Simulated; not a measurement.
# Charge state +1 of Te_F in MgF2 (P4_2/mnm), part 2 of 2

Aim: the structure, spin and electronic states of Te_F in MgF2 (P4_2/mnm) with charge +1. The model is a cell of 72 host atoms with 1 F taken out and 1 Te put in.

Plane-wave PAW DFT, PBEsol; relaxation and single points of a defect supercell at fixed charge in a uniform background.

So far: Set-up; Relaxing the atoms, PBEsol.

## Step 2: Relaxing the atoms, PBEsol (continued)

Level of this step: plane-wave PAW DFT, PBEsol; relaxation of all atoms of a defect supercell at fixed charge in a uniform background; PAW set soft_1.

Step by step (22 of 26):

```
step  energy less that of the first step (eV)  largest force component (eV/Å)
   1                                   0.0000                         14.0036
   2                                  -5.6736                          6.6196
   3                                  -8.7971                          2.0231
   5                                 -10.3819                          0.2661
   6                                 -10.4481                          0.1426
   7                                 -10.5196                          0.2757
   8                                 -10.5597                          0.3287
   9                                 -10.6076                          0.2130
  11                                 -10.7291                          0.2595
  12                                 -10.7696                          0.1365
  13                                 -10.7731                          0.2800
  14                                 -10.8017                          0.1502
  15                                 -10.8266                          0.1516
  16                                 -10.8437                          0.1979
  18                                 -11.1190                          0.4716
  19                                 -11.2961                          0.2891
  20                                 -11.4365                          0.3490
  21                                 -11.5567                          0.3777
  22                                 -11.6152                          0.1647
  24                                 -11.6260                          0.0602
  25                                 -11.6272                          0.0112
  26                                 -11.6272                          0.0112
```

Relaxation step 23 was tried and not accepted.

The atoms that moved most (Å, from the sites as typed, ahead of the random displacement, the mean shift of all atoms taken out):

```
atom      dx      dy      dz  length
Mg25   0.143   1.738   0.041   1.745
Te28  -0.594   0.463  -0.081   0.758
 F27  -0.143   0.486  -0.264   0.572
 F35  -0.333   0.060   0.363   0.496
 F33   0.017   0.304   0.215   0.373
 F17   0.129  -0.277  -0.168   0.348
 F29   0.216  -0.249   0.013   0.330
Mg68   0.057  -0.253   0.099   0.278
```

The largest force component ends at 0.0112 eV/Å, within the tolerance of 0.02 eV/Å. The energy fell by 11.63 eV, counted from the randomly displaced start.

Neighbours of Te28 at the end:

```
atom  distance (Å)
 F29         2.096
Mg62         2.729
Mg25         2.768
 F33         2.832
Mg68         2.832
 F35         2.855
 F27         2.904
 F22         3.132
 F71         3.139
  F9         3.175
```

Among the atoms that came to bonding distance: F29–Te28 2.10 Å (from 2.82).

## Step 3: Levels and charges at this geometry

Defect states can disperse in a cell of this size, so the energy is taken again at a 2×2×2 shifted mesh, on the relaxed structure. This run also reports how far each state near the gap is spread.

The sampling is now a 2×2×2 shifted mesh.

File qp1.point/input.yaml:

```yaml
crystal:
  checkpoint: "../qp1.relax.run"
  host: checkpoint
total_charge: 1
basis:
  ecutwfc: 420
  xc_grid: 2
hamiltonian:
  xc: pbesol
  pseudopotentials: { kind: paw, paw: { folder: soft_1 }, xc_functional: pbe }
kpoints:
  mp_grid: { grid: [2, 2, 2], shift: [0.5, 0.5, 0.5] }
scf:
  occupations: { method: fermi_dirac, width: 0.01 }
  max_iter: 60
output:
  forces: true
  eigenvalues: true
  charged_corrections:
    epsilon: [2.03, 2.03, 2.06]
    static_epsilon: [5.73, 5.73, 4.84]
    defect_position: [0.401731, 0.598269, 0.5]
  eigenstates: { localisation: true }
  populations: true
  band_densities: [{ bands: [v1, v1] }, { bands: [c1, c1] }]
  write_density: true
  write_potential: true
  volumetric_format: npy
  elf: true
checkpoint:
  read: "../qp1.relax.run"
  write: "../qp1.point.run"
  compress: false
  write_wavefunctions: false
  write_every: 100000
```

The run is started by

```bash
$ dft run input.yaml --threads 4 --pin off --max-ram 15073MiB --backend cpu --events-out ev --progress --plain --runs-dir out
```

Numbers of over 12 decimals in the logs are rounded to 6 here.

Log:

```text
[...]
crystal.checkpoint: the structure is that of <dir>, a `relax` run, at its step 26: its result, under pbesol at a charge of 1 e; 72 atoms read, 0 with a starting moment; crystal.structure_sha256 for this input is
[...]
Crystal: 72 atoms, lattice volume = 791.292 Å³
Basis set: ecut = 420 eV, 15483 PW (Γ), exchange–correlation on 128×128×128 points (8 copies of the dense FFT grid, shifted against one another)
Bands: 364, of which v1, the nominal top of the filled ones, is band 292 counted from 1 (291 counted from 0)
Symmetry: 1 space group operations
[...]
k-points: 4 of 8 (time reversal used)
[...]
SCF iter   4: F=-90531.433876 eV  HF=-90531.433876 eV  |F-HF|=2.21e-9  |Δ(HF+E_count)|=   1.47e-8  Δρ=1.55e-6  dr2=1.65e-8  ethr=1.71e-11  ⟨swp⟩=13.0  Hψ=10569  notcnv=0
SCF 1 converged in 4 iterations: F = -90531.433876 eV  dr2 = 1.65e-8
[...]
SCF converged after 4 iterations
Free energy (F): -90531.433876 eV
[...]
Internal energy: -90531.433876 eV  (E = F + TS)
E sigma→0 (E₀):  -90531.433876 eV
Fermi energy:    6.588689 eV
[...]
--- Forces (eV/Å), atoms counted from 1 ---
  atom   1  Mg     0.00363853     0.00612815     0.00790398
  atom   2  Mg    -0.00373758    -0.00455684     0.00323730
  [... 6 atoms left out ...]
  atom   9  F     -0.00341190    -0.00331279    -0.00255230
  [... 5 atoms left out ...]
  atom  15  F     -0.00030795     0.00083960     0.00096256
  [... 12 atoms left out ...]
  atom  28  Te    -0.00102581     0.00260518    -0.00142528
  atom  29  F     -0.00098420     0.00034934     0.00035928
  [... 4 atoms left out ...]
  atom  34  F     -0.00406742     0.00018670    -0.00336417
  [... 13 atoms left out ...]
  atom  48  F     -0.00291156     0.00087471     0.00360867
  [... 13 atoms left out ...]
  atom  62  Mg    -0.00172962     0.00406089    -0.00072835
  [... 2 atoms left out ...]
  atom  65  F     -0.00221555    -0.00301867     0.00191988
  [... 2 atoms left out ...]
  atom  68  Mg     0.00395689     0.01093071    -0.00397225
  [... 2 atoms left out ...]
  atom  71  F     -0.00288725    -0.00420378    -0.00092180
  [... 1 atom left out ...]
  max |Σ_I F_I| component: 6.57e-5 eV/Å
[...]
F Makov-Payne    = n/a  (the rows are of the electrons' constant alone; dft place-levels tells what screens the charge)
[...]
--- Band table (eV) ---
[...]
[... further k-points left out ...]
--- Löwdin populations: 72 sites ---
  site symbol       q [e]
     0     Mg      8.3431
     1     Mg      8.3419
  [... 6 atoms left out ...]
     8      F      7.7695
  [... 5 atoms left out ...]
    14      F      7.7749
  [... 12 atoms left out ...]
    27     Te     15.9960
    28      F      7.5806
  [... 4 atoms left out ...]
    33      F      7.7665
  [... 13 atoms left out ...]
    47      F      7.7721
  [... 13 atoms left out ...]
    61     Mg      8.3974
  [... 2 atoms left out ...]
    64      F      7.7755
  [... 2 atoms left out ...]
    67     Mg      8.3768
  [... 2 atoms left out ...]
    70      F      7.7559
  [... 1 atom left out ...]
  spilling = 0.004320 (of n_electrons = 584.000000)
--- Band densities, each state counted as filled ---
  window                                       electrons  max residual (eV)  cut levels
  bands: [v1, v1]                               2.000000             2.6e-9           0
  bands: [c1, c1]                               2.000000             2.0e-4           0
```

Elapsed: 92 s, on 4 threads of Arm Neoverse V1, shared host; peak memory 4.9 GiB.

Under PBEsol at a 2×2×2 shifted mesh the largest force component on this structure is 0.01 eV/Å.

From eigenstates.tsv, first k-point; energies on the run's zero. The participation number counts the atoms that a state is spread over, of 72; bands count from 0.

```
spin  band  energy (eV)  occupation  participation  largest share on  share
both   286        2.462        2.00           14.7               F35   0.15
both   287        2.584        2.00           24.3                F3   0.10
both   288        2.950        2.00            2.3               F35   0.63
both   289        3.071        2.00            2.0               F35   0.70
both   290        5.299        2.00            3.3              Te28   0.53
both   291        6.092        2.00            2.7              Te28   0.59
both   292        7.083        0.00            3.1              Te28   0.53
both   293       10.220        0.00           65.0               F17   0.03
both   294       11.349        0.00           54.4               F11   0.04
both   295       11.467        0.00           55.3               F18   0.04
both   296       11.623        0.00           57.0               F45   0.04
```

Under PBEsol at the first k-point of a 2×2×2 shifted mesh, the highest filled state is spread over 3 of 72 atoms, and the lowest empty one, 0.99 eV above it, is spread over 3 of 72 atoms.

Valence electrons by atom (Löwdin), nearest atoms first, with the excess over far atoms of the same element, which can also hold differences between inequivalent host sites (the log counts sites from 0):

```
atom  distance from the centre (Å)  electrons  excess
Te28                          0.76     15.996       -
Mg62                          2.22      8.397   0.055
Mg68                          2.23      8.377   0.034
 F48                          2.61      7.772  -0.001
 F29                          2.61      7.581  -0.193
 F71                          2.62      7.756  -0.018
  F9                          2.86      7.769  -0.004
 F65                          2.92      7.775   0.002
```

Smooth density of the highest filled band in the ab plane at fractional z = 0.500, through the centre, with atoms of Mg and F and Te within 0.45 Å of it.

Values in Å⁻³, 13 rows by 16 columns, each cell a mean:
```
0.00 0.00 0.00 0.00 0.00 0.00 0.00 0.00 0.00 0.01 0.01 0.00 0.00 0.00 0.00 0.00
0.00 0.00 0.00 0.00 0.00 0.00 0.00 0.00 0.01 0.03 0.00 0.00 0.00 0.00 0.00 0.00
0.00 0.00 0.00 0.00 0.00 0.01 0.02 0.02 0.00 0.00 0.00 0.00 0.00 0.00 0.00 0.00
0.00 0.00 0.01 0.03 0.02 0.01 0.06 0.06 0.02 0.00 0.00 0.00 0.00 0.00 0.00 0.00
0.00 0.00 0.01 0.08 0.11 0.16 0.04 0.06 0.02 0.00 0.00 0.00 0.00 0.00 0.00 0.00
0.00 0.00 0.01 0.07 0.12 0.05 0.00 0.01 0.01 0.00 0.00 0.00 0.00 0.00 0.00 0.00
0.00 0.00 0.00 0.01 0.03 0.02 0.00 0.00 0.00 0.00 0.00 0.00 0.00 0.00 0.00 0.00
0.00 0.02 0.01 0.00 0.00 0.00 0.00 0.00 0.00 0.00 0.00 0.00 0.00 0.00 0.00 0.00
0.00 0.01 0.00 0.00 0.00 0.00 0.00 0.00 0.00 0.00 0.00 0.00 0.00 0.00 0.00 0.00
0.00 0.00 0.00 0.00 0.00 0.00 0.00 0.00 0.00 0.00 0.00 0.00 0.00 0.00 0.00 0.00
0.00 0.00 0.00 0.00 0.00 0.00 0.00 0.00 0.00 0.00 0.00 0.00 0.00 0.00 0.00 0.00
0.00 0.00 0.00 0.00 0.00 0.00 0.00 0.00 0.00 0.00 0.00 0.00 0.00 0.00 0.00 0.00
0.00 0.00 0.00 0.00 0.00 0.00 0.00 0.00 0.00 0.00 0.00 0.00 0.00 0.00 0.00 0.00
```
Columns run along a (9.3 Å), rows up along b (9.3 Å). Atoms in or near the plane, at fractional coordinates: Mg at (0.25, 0.26), F at (0.41, 0.09), F at (0.09, 0.40), Mg at (0.26, 0.94), Te at (0.34, 0.65), F at (0.07, 0.89), Mg at (0.75, 0.25), F at (0.90, 0.10), F at (0.59, 0.39), Mg at (0.75, 0.74), F at (0.90, 0.60), F at (0.59, 0.90).

Smooth density of the lowest empty band in the ab plane at fractional z = 0.500, through the centre, with atoms of Mg and F and Te within 0.45 Å of it.

Ten steps, logarithmic in the rise over the least value, from '0' (-0.01 Å⁻³) to '9' (0.20 Å⁻³), each cell a mean:
```
33333333333333344433333333
34433333333333455433333333
34543333344434674333333333
34443443344443454333333333
33334444356654433333333333
33344565467876543333333333
33445786068987544333333333
33446898799997644333333333
33456899998997644333333343
33456899856887544333334443
33445799854666543333333333
33344678764454433333333333
33444456653344343333333333
34674444443333454333333333
45664344433333454333333333
44433333333333344333333333
34333333333333333333333333
33333333333333333333333333
33333333333333333333333333
33333333333333333333333333
33333333333333333333333333
33333333333333333333333333
33333333333333333333333333
33333333333333333333333333
```
Columns run along a (9.3 Å), rows up along b (9.3 Å). Atoms in or near the plane, at fractional coordinates: Mg at (0.25, 0.26), F at (0.41, 0.09), F at (0.09, 0.40), Mg at (0.26, 0.94), Te at (0.34, 0.65), F at (0.07, 0.89), Mg at (0.75, 0.25), F at (0.90, 0.10), F at (0.59, 0.39), Mg at (0.75, 0.74), F at (0.90, 0.60), F at (0.59, 0.90).

ELF in the ab plane at fractional z = 0.500, through the centre, with atoms of Mg and F and Te within 0.45 Å of it. It is the smooth field of the valence electrons, not physical close to the nuclei.

Values, 13 rows by 16 columns, each cell a mean:
```
0.65 0.72 0.46 0.23 0.22 0.19 0.10 0.12 0.55 0.73 0.72 0.27 0.01 0.04 0.09 0.18
0.77 0.68 0.65 0.14 0.21 0.13 0.07 0.16 0.70 0.68 0.76 0.29 0.02 0.02 0.02 0.34
0.48 0.58 0.26 0.23 0.59 0.69 0.55 0.16 0.26 0.51 0.31 0.20 0.22 0.05 0.01 0.09
0.03 0.02 0.06 0.51 0.56 0.36 0.46 0.43 0.09 0.03 0.05 0.26 0.24 0.14 0.31 0.20
0.25 0.01 0.07 0.38 0.26 0.04 0.23 0.48 0.19 0.03 0.03 0.05 0.14 0.62 0.74 0.73
0.24 0.04 0.04 0.28 0.46 0.39 0.55 0.63 0.19 0.04 0.02 0.01 0.22 0.74 0.68 0.74
0.26 0.57 0.43 0.12 0.36 0.59 0.59 0.27 0.27 0.52 0.44 0.11 0.04 0.29 0.45 0.25
0.72 0.65 0.77 0.35 0.04 0.06 0.06 0.14 0.68 0.66 0.76 0.39 0.02 0.02 0.02 0.13
0.59 0.75 0.61 0.19 0.16 0.04 0.02 0.09 0.60 0.75 0.65 0.20 0.13 0.04 0.02 0.08
0.08 0.20 0.09 0.26 0.24 0.13 0.04 0.03 0.10 0.22 0.11 0.25 0.22 0.15 0.06 0.04
0.11 0.02 0.03 0.11 0.15 0.32 0.64 0.52 0.12 0.01 0.02 0.13 0.18 0.35 0.68 0.56
0.27 0.02 0.03 0.04 0.15 0.72 0.65 0.76 0.34 0.02 0.02 0.02 0.21 0.76 0.64 0.77
0.13 0.16 0.07 0.05 0.13 0.43 0.71 0.56 0.16 0.22 0.16 0.03 0.12 0.57 0.71 0.50
```
Columns run along a (9.3 Å), rows up along b (9.3 Å). Atoms in or near the plane, at fractional coordinates: Mg at (0.25, 0.26), F at (0.41, 0.09), F at (0.09, 0.40), Mg at (0.26, 0.94), Te at (0.34, 0.65), F at (0.07, 0.89), Mg at (0.75, 0.25), F at (0.90, 0.10), F at (0.59, 0.39), Mg at (0.75, 0.74), F at (0.90, 0.60), F at (0.59, 0.90).

## Step 4: Outcome

| Property | Result |
| --- | --- |
| charge | +1 |
| total moment | none, the run has no spin polarisation |
| energy over the lowest state of this charge, uncorrected | 0.10 eV |
| energy gained in the first finished relaxation of this state as set up | 11.63 eV, from the randomly displaced start |
| largest displacement from the ideal sites | 1.74 Å |
| neighbours of Te28 | F 2.10, Mg 2.73, Mg 2.77, F 2.83, Mg 2.83, F 2.85, F 2.90 Å |
| move of Te28 off its site | 0.76 Å |
| highest filled state at the first k-point | spread over 3 of 72 atoms |
| lowest empty state at the first k-point | 0.99 eV above it, spread over 3 of 72 atoms |

At charge +1 the cell relaxes by 11.63 eV from its start (a figure that depends in part on that start) in its first finished relaxation; after the last one (PBEsol) atoms stand up to 1.74 Å from the ideal sites; at the first k-point the highest filled state is spread over 3 of 72 atoms and the lowest empty one lies 0.99 eV above it. Another run of this charge, with another spin or start, lies 0.10 eV lower under PBEsol at a 2×2×2 shifted mesh, a margin that sampling or further relaxation can turn. The energy fell by 11.627 eV from the randomly displaced start; against the sites as typed, Mg25 ends farthest off, by 1.74 Å, once the mean shift is taken out. Te28 ends 0.76 Å from where it was put, so the defect's name tells the start alone. Keep in mind: PBEsol makes the gap too small and tends to spread out bound carriers; spin–orbit coupling, which can matter with heavy atoms, is left out.

[Logs are printed without paths, hosts, clocks, repeated set-up lines and the standing remarks that a program may print on its own settings, such as how far it seeks lower states.]

[Hosts, paths, dates, database ids (printed as entryN), source tags and the programs' standing remarks are cut or masked in the printed files.]

[A defect's name tells the site on which it was built; relaxed atoms can leave that site.]

[For some hosts the program warned that the k-mesh of the response run may be too coarse for force constants and the static dielectric constant; such warnings are not shown here.]
